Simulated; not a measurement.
# VCl2O (model structure): what the settings do to the optical spectrum, part 2 of 2

Settings are changed, step by step, from a base run on VCl2O (model structure). The structure is a model built here, which may or may not match a known phase.

DFT, PBE+U, plane-wave PAW, default files, scalar-relativistic, independent-particle optical response without local fields.

So far. Step 4 (Sum at the mesh points, 18×18×1): The static polarisability stays at 3.70 Å and the least direct gap stays at 1.10 eV, in 52 % of the base run's time. Step 5 (Uniaxial strain, x +6.0 %): The static polarisability goes from 3.70 to 4.17 Å, the least direct gap goes from 1.10 to 0.869 eV, the onset goes from 1.16 to 1.01 eV and the strongest peak goes from 4.29 to 4.50 eV, in 76 % of the base run's time.

## Step 7: Spin-orbit coupling

Does spin-orbit coupling matter here? It needs spinor wave functions, so it costs several times more.

This step: DFT, PBE+U, plane-wave PAW, default files, with spin-orbit coupling, independent-particle optical response without local fields.

Input file input.yaml:

```yaml
crystal:
  lattice:
    - [5.0447107702, 0.1002279413, 0.0]
    - [-2.5161561268, 2.4726759958, 0.0]
    - [0.0, 0.0, 18.32]
  atoms:
    - { symbol: V, position: [0.00022274, 0.5001259625, 0.5], spin: 2.0, spin_axis: [0.0, 0.0, 1.0] }
    - { symbol: Cl, position: [0.0002227474, 0.0001257355, 0.4093658735] }
    - { symbol: Cl, position: [0.0002227326, 0.0001261895, 0.5906341265] }
    - { symbol: O, position: [0.50022274, 0.0001259625, 0.5] }
magnetization:
  noncollinear: true
  spin_orbit: true
kpoints:
  mp_grid: { grid: [10, 10, 1] }
scf:
  occupations: { method: gaussian, width: 0.02 }
hamiltonian:
  xc: pbe
  pseudopotentials: { kind: paw_fr }
  hubbard: [{ species: V, l: d, u_eff: 3.25 }]
output:
  optics:
    e_range: [0, 10]
    de: 0.05
    sigma: 0.1
    nscf_kmesh: { grid: [18, 18, 1] }
    bands: { spectra_wanted_up_to: 10 }
```

The run is started by

```
> dft run input.yaml --threads 4 --pin off --max-ram 8192MiB --backend cpu --events-out ev --progress --plain --runs-dir out
```

Numbers of over 12 decimals in the logs are rounded to 6 here.

What it wrote:

```text
[...]
Warning: scf.convergence.dr2_threshold = 1e-7 eV is looser than 1e-11 eV, the default for `output.optics` on PAW and all-electron files: empty levels that such a close leaves unsettled move lines of the spectra; set scf.convergence.dr2_threshold to the tightest value that every SCF of the run reaches
[...]
Crystal: 4 atoms, lattice volume = 233.143 Å³
Basis set: ecut = 420 eV, 4543 PW (Γ)
Bands: 42, of which v1, the nominal top of the filled ones, is band 33 counted from 1 (32 counted from 0)
[...]
k-points: 52 of 100
[...]
SCF 1 converged in 25 iterations: F = -5640.145883 eV  dr2 = 5.23e-9
[...]
SCF converged after 25 iterations
Magnetization: |M| = 0.9993 μB,  M = (-0.0000, -0.0000, +0.9993) μB
[...]
Free energy (F): -5640.145883 eV
[...]
Fermi energy:    -3.446046 eV
[...]
(head of the table of spectra)
# eps_inf(xx yy zz) = 3.542304 3.570478 2.304917
# eps_inf_bands = all
# eps_inf_summed_bands(xx yy zz) = 3.442165 3.470121 2.201420
# eps_inf_completed(xx yy zz) = 3.542304 3.570478 2.304917
# k_sum = mesh_cells
# eps2_relative_error = 0.0011
# eps_inf_relative_error = 0.0044
# f_sum_n_eff(xx yy zz) = 15.772474 15.777156 15.005730 of n_electrons = 33.000000
# f_sum_n_eff_momentum_only(xx yy zz) = 16.309485 16.279534 16.202109
# n_bands = 71
# n_bands_set_by = photon_energy
# valid_up_to_ev = 12.782956
# evaluated_top_ev = 81.150000
# all_electron_strengths = true
# band_completion = completed
# lanczos_steps = 13
# wanted_up_to_ev = 10.000000
# change_inside_cells = 0.0027 (estimated)
```

Run time: 13 min. Hardware: 4 threads of Intel Xeon 6975P-C (Granite Rapids), shared host; peak memory 6 GiB.

Numbers from this step:

| Item | Value |
| --- | --- |
| magnetization | 0.9993 μB |
| absolute magnetization | 1.474 μB |
| static polarisability along x | 3.706 Å |
| onset (0.5 % absorbance, or the direct gap if higher) | 1.153 eV |
| strongest absorbance peak | 4.272 eV |
| peak absorbance | 8.943 % |
| least direct gap on the mesh | 1.101 eV |
| bands summed | 71 |
| spectra valid up to | 12.78 eV |
| program's estimate of the k-sum error in Im epsilon | 0.11 % |
| electrons in the f-sum | 15.77 |

The absorbance of the free sheet, E ∥ x has structure finer than the step of the table below, so its rows give means over 0.25 eV, whole bins alone (the curve runs from 0 to 10 eV). Peaks (eV: height): base run 1.950: 5.30, 2.950: 6.68, 4.300: 8.92, 4.750: 8.08, 5.850: 7.23, 6.300: 6.83, 9.400: 4.13; spin-orbit coupling 1.950: 5.28, 2.950: 6.65, 4.250: 8.87, 4.750: 8.04, 5.850: 7.20, 6.300: 6.82, 9.400: 4.12.

The runs together, line E ∥ x. Table of absorbance of the free sheet, E ∥ x by photon energy; means over each step:

```csv
photon energy (eV),base run (%),spin-orbit coupling (%)
0.75,3.6e-5,4.1e-5
1.00,0.0780,0.0876
1.25,1.36,1.36
1.50,3.65,3.64
1.75,4.53,4.52
2.00,4.82,4.81
2.25,2.73,2.75
2.50,2.35,2.38
2.75,4.33,4.32
3.00,6.38,6.36
3.25,5.48,5.47
3.50,4.39,4.40
3.75,3.74,3.75
4.00,4.22,4.28
4.25,8.13,8.07
4.50,6.90,6.87
4.75,7.71,7.68
5.00,5.96,5.99
5.25,5.91,5.91
5.50,6.39,6.41
5.75,6.80,6.78
6.00,6.20,6.17
6.25,6.53,6.52
6.50,5.38,5.41
6.75,4.52,4.51
7.00,4.06,4.07
7.25,3.36,3.37
7.50,2.56,2.57
7.75,2.51,2.52
8.00,2.46,2.47
8.25,1.94,1.94
8.50,1.59,1.59
8.75,1.38,1.38
9.00,1.82,1.84
9.25,3.37,3.38
9.50,3.85,3.84
9.75,3.32,3.32
```

The static polarisability hardly moves (3.705 to 3.706 Å), the least direct gap stays at 1.10 eV, the onset goes from 1.16 to 1.15 eV and the strongest peak goes from 4.29 to 4.27 eV, at 6.4 times the base run's time.

## Step 8: Cutoff, 300 eV

The geometry of step 3 again, with the cutoff changed.

A check of the basis size.

This step: DFT, PBE+U, plane-wave PAW, default files, scalar-relativistic, independent-particle optical response without local fields.

input.yaml, the sections that differ from step 7:

```yaml
crystal:
  lattice:
    - [5.0447107702, 0.1002279413, 0.0]
    - [-2.5161561268, 2.4726759958, 0.0]
    - [0.0, 0.0, 18.32]
  atoms:
    - { symbol: V, position: [0.00022274, 0.5001259625, 0.5], spin: 2.0 }
    - { symbol: Cl, position: [0.0002227474, 0.0001257355, 0.4093658735] }
    - { symbol: Cl, position: [0.0002227326, 0.0001261895, 0.5906341265] }
    - { symbol: O, position: [0.50022274, 0.0001259625, 0.5] }
magnetization:
  spin_polarized: true
hamiltonian:
  xc: pbe
  pseudopotentials: { kind: paw }
  hubbard: [{ species: V, l: d, u_eff: 3.25 }]
basis:
  ecutwfc: 300
# kpoints, scf, output: as in step 7
```

A lower cutoff is cheaper; the question is how far the property drifts.

What it wrote:

```text
[...]
Warning: basis.ecutwfc = 300 eV is below the records' recommended 420 eV, and the density's cutoff is lower with it unless basis.ecutrho_ratio is high enough to keep the records' density cutoff: compare with a run at a higher cutoff
[...]
Crystal: 4 atoms, lattice volume = 233.143 Å³
Basis set: ecut = 300 eV, 2701 PW (Γ)
Bands: 22, of which v1, the nominal top of the filled ones, is band 17 counted from 1 (16 counted from 0)
[...]
k-points: 52 of 100
[...]
SCF 1 converged in 19 iterations: F = -5639.380966 eV  dr2 = 5.03e-12
[...]
SCF converged after 19 iterations
Magnetization: 1.0000 μB (17.0000 up, 16.0000 down)
[...]
Free energy (F): -5639.380966 eV
[...]
Fermi energy:    -3.463820 eV
[...]
(head of the table of spectra)
# eps_inf(xx yy zz) = 3.581641 3.610721 2.310391
# eps_inf_bands = all
# eps_inf_summed_bands(xx yy zz) = 3.500388 3.529335 2.221570
# eps_inf_completed(xx yy zz) = 3.581641 3.610721 2.310391
# k_sum = mesh_cells
# eps2_relative_error = 0.0008
# eps_inf_relative_error = 0.0043
# f_sum_n_eff(xx yy zz) = 16.540240 16.551473 15.534860 of n_electrons = 33.000000
# f_sum_n_eff_momentum_only(xx yy zz) = 17.313243 17.298701 16.910443
# n_bands = 37
# n_bands_set_by = photon_energy
# valid_up_to_ev = 13.465305
# evaluated_top_ev = 81.650000
# all_electron_strengths = true
# band_completion = completed
# lanczos_steps = 10
# wanted_up_to_ev = 10.000000
# change_inside_cells = 0.0021 (estimated)
```

Run time: 62 s. Hardware: 4 threads; peak memory 3.9 GiB.

Numbers from this step:

| Quantity | Value |
| --- | --- |
| magnetization | 1.0000 μB |
| absolute magnetization | 1.483 μB |
| site moments | 0.8577, -0.03216, -0.03216, -0.1338 μB |
| static polarisability along x | 3.764 Å |
| onset (0.5 % absorbance, or the direct gap if higher) | 1.136 eV |
| strongest absorbance peak | 4.270 eV |
| peak absorbance | 8.938 % |
| least direct gap on the mesh | 1.080 eV |
| bands summed | 37 |
| spectra valid up to | 13.47 eV |
| program's estimate of the k-sum error in Im epsilon | 0.08 % |
| electrons in the f-sum | 16.54 |

The absorbance of the free sheet, E ∥ x has structure finer than the step of the table below, so its rows give means over 0.25 eV, whole bins alone (the curve runs from 0 to 10 eV). Peaks (eV: height): base run 1.950: 5.30, 2.950: 6.68, 4.300: 8.92, 4.750: 8.08, 5.850: 7.23, 6.300: 6.83, 9.400: 4.13; cutoff, 300 eV 1.900: 5.33, 2.950: 6.70, 4.250: 8.89, 4.700: 7.99, 5.850: 7.21, 9.400: 4.17.

The runs together, line E ∥ x. Absorbance of the free sheet, E ∥ x against photon energy; means over each step:

| photon energy (eV) | base run (%) | cutoff, 300 eV (%) |
| --- | --- | --- |
| 0.75 | 3.6e-5 | 1.0e-4 |
| 1.00 | 0.0780 | 0.113 |
| 1.25 | 1.36 | 1.59 |
| 1.50 | 3.65 | 3.79 |
| 1.75 | 4.53 | 4.63 |
| 2.00 | 4.82 | 4.73 |
| 2.25 | 2.73 | 2.62 |
| 2.50 | 2.35 | 2.38 |
| 2.75 | 4.33 | 4.47 |
| 3.00 | 6.38 | 6.37 |
| 3.25 | 5.48 | 5.42 |
| 3.50 | 4.39 | 4.33 |
| 3.75 | 3.74 | 3.71 |
| 4.00 | 4.22 | 4.40 |
| 4.25 | 8.13 | 8.24 |
| 4.50 | 6.90 | 6.75 |
| 4.75 | 7.71 | 7.64 |
| 5.00 | 5.96 | 5.83 |
| 5.25 | 5.91 | 5.84 |
| 5.50 | 6.39 | 6.45 |
| 5.75 | 6.80 | 6.79 |
| 6.00 | 6.20 | 6.21 |
| 6.25 | 6.53 | 6.45 |
| 6.50 | 5.38 | 5.36 |
| 6.75 | 4.52 | 4.47 |
| 7.00 | 4.06 | 4.06 |
| 7.25 | 3.36 | 3.29 |
| 7.50 | 2.56 | 2.53 |
| 7.75 | 2.51 | 2.49 |
| 8.00 | 2.46 | 2.54 |
| 8.25 | 1.94 | 1.93 |
| 8.50 | 1.59 | 1.54 |
| 8.75 | 1.38 | 1.35 |
| 9.00 | 1.82 | 1.81 |
| 9.25 | 3.37 | 3.46 |
| 9.50 | 3.85 | 3.88 |
| 9.75 | 3.32 | 3.31 |

The static polarisability goes from 3.70 to 3.76 Å, the least direct gap goes from 1.10 to 1.08 eV, the onset goes from 1.16 to 1.14 eV and the strongest peak goes from 4.29 to 4.27 eV, in 52 % of the base run's time.

## Step 9: The ladder

Missteps, static runs and runs along another axis are left out of this table.

Times are for 4 threads of Intel Xeon 6975P-C (Granite Rapids), shared host. The runs compared:

```csv
no.,run,static polarisability along x (Å),least direct gap on the mesh (eV),time,memory (GiB)
1,spectrum,3.705,1.103,2 min,4.0
2,"sum at the mesh points, 18×18×1 (k not converged)",3.703,1.103,62 s,4.0
3,"uniaxial strain, x +6.0 %",4.169,0.8690,91 s,4.4
4,spin-orbit coupling,3.706,1.101,13 min,6.0
5,"cutoff, 300 eV",3.764,1.080,62 s,3.9
```

## Step 10: What came out

```
static polarisability along x                         : 3.70 Å
onset (0.5 % absorbance, or the direct gap if higher) : 1.16 eV
strongest absorbance peak                             : 4.29 eV
peak absorbance                                       : 8.94 %
```

**Reading.** The static polarisability, missteps apart, moves most in “uniaxial strain, x +6.0 %” (+13 %) and “cutoff, 300 eV” (+2 %). It changes by under 1 % in “sum at the mesh points, 18×18×1” and “spin-orbit coupling”. In the base run the highest peak of the absorbance is 8.9 % of normally incident light, at 4.29 eV (E ∥ x, up to 10 eV). Across the runs of step 9 the static polarisability along x runs from 3.70 Å (sum at the mesh points, 18×18×1 (k not converged)) to 4.17 Å (uniaxial strain, x +6.0 %), while the wall time spans a factor of 12. Excitons and phonon-assisted transitions are missing, and so are local fields. In the base run ε includes the program's bounded estimate of what the bands above those summed add. The magnetic state comes from one start and need not be the lowest. In the base run the cell is 18.3 Å high, and the in-plane polarisability is (ε − 1) times that height over 4π; a run in another cell uses its own height.

[Logs are printed without paths, hosts, clocks, repeated set-up lines and the standing remarks that a program may print on its own settings, such as how far it seeks lower states.]

[Hosts, paths, dates, database ids (printed as entryN), source tags and the programs' standing remarks are cut or masked in the printed files.]
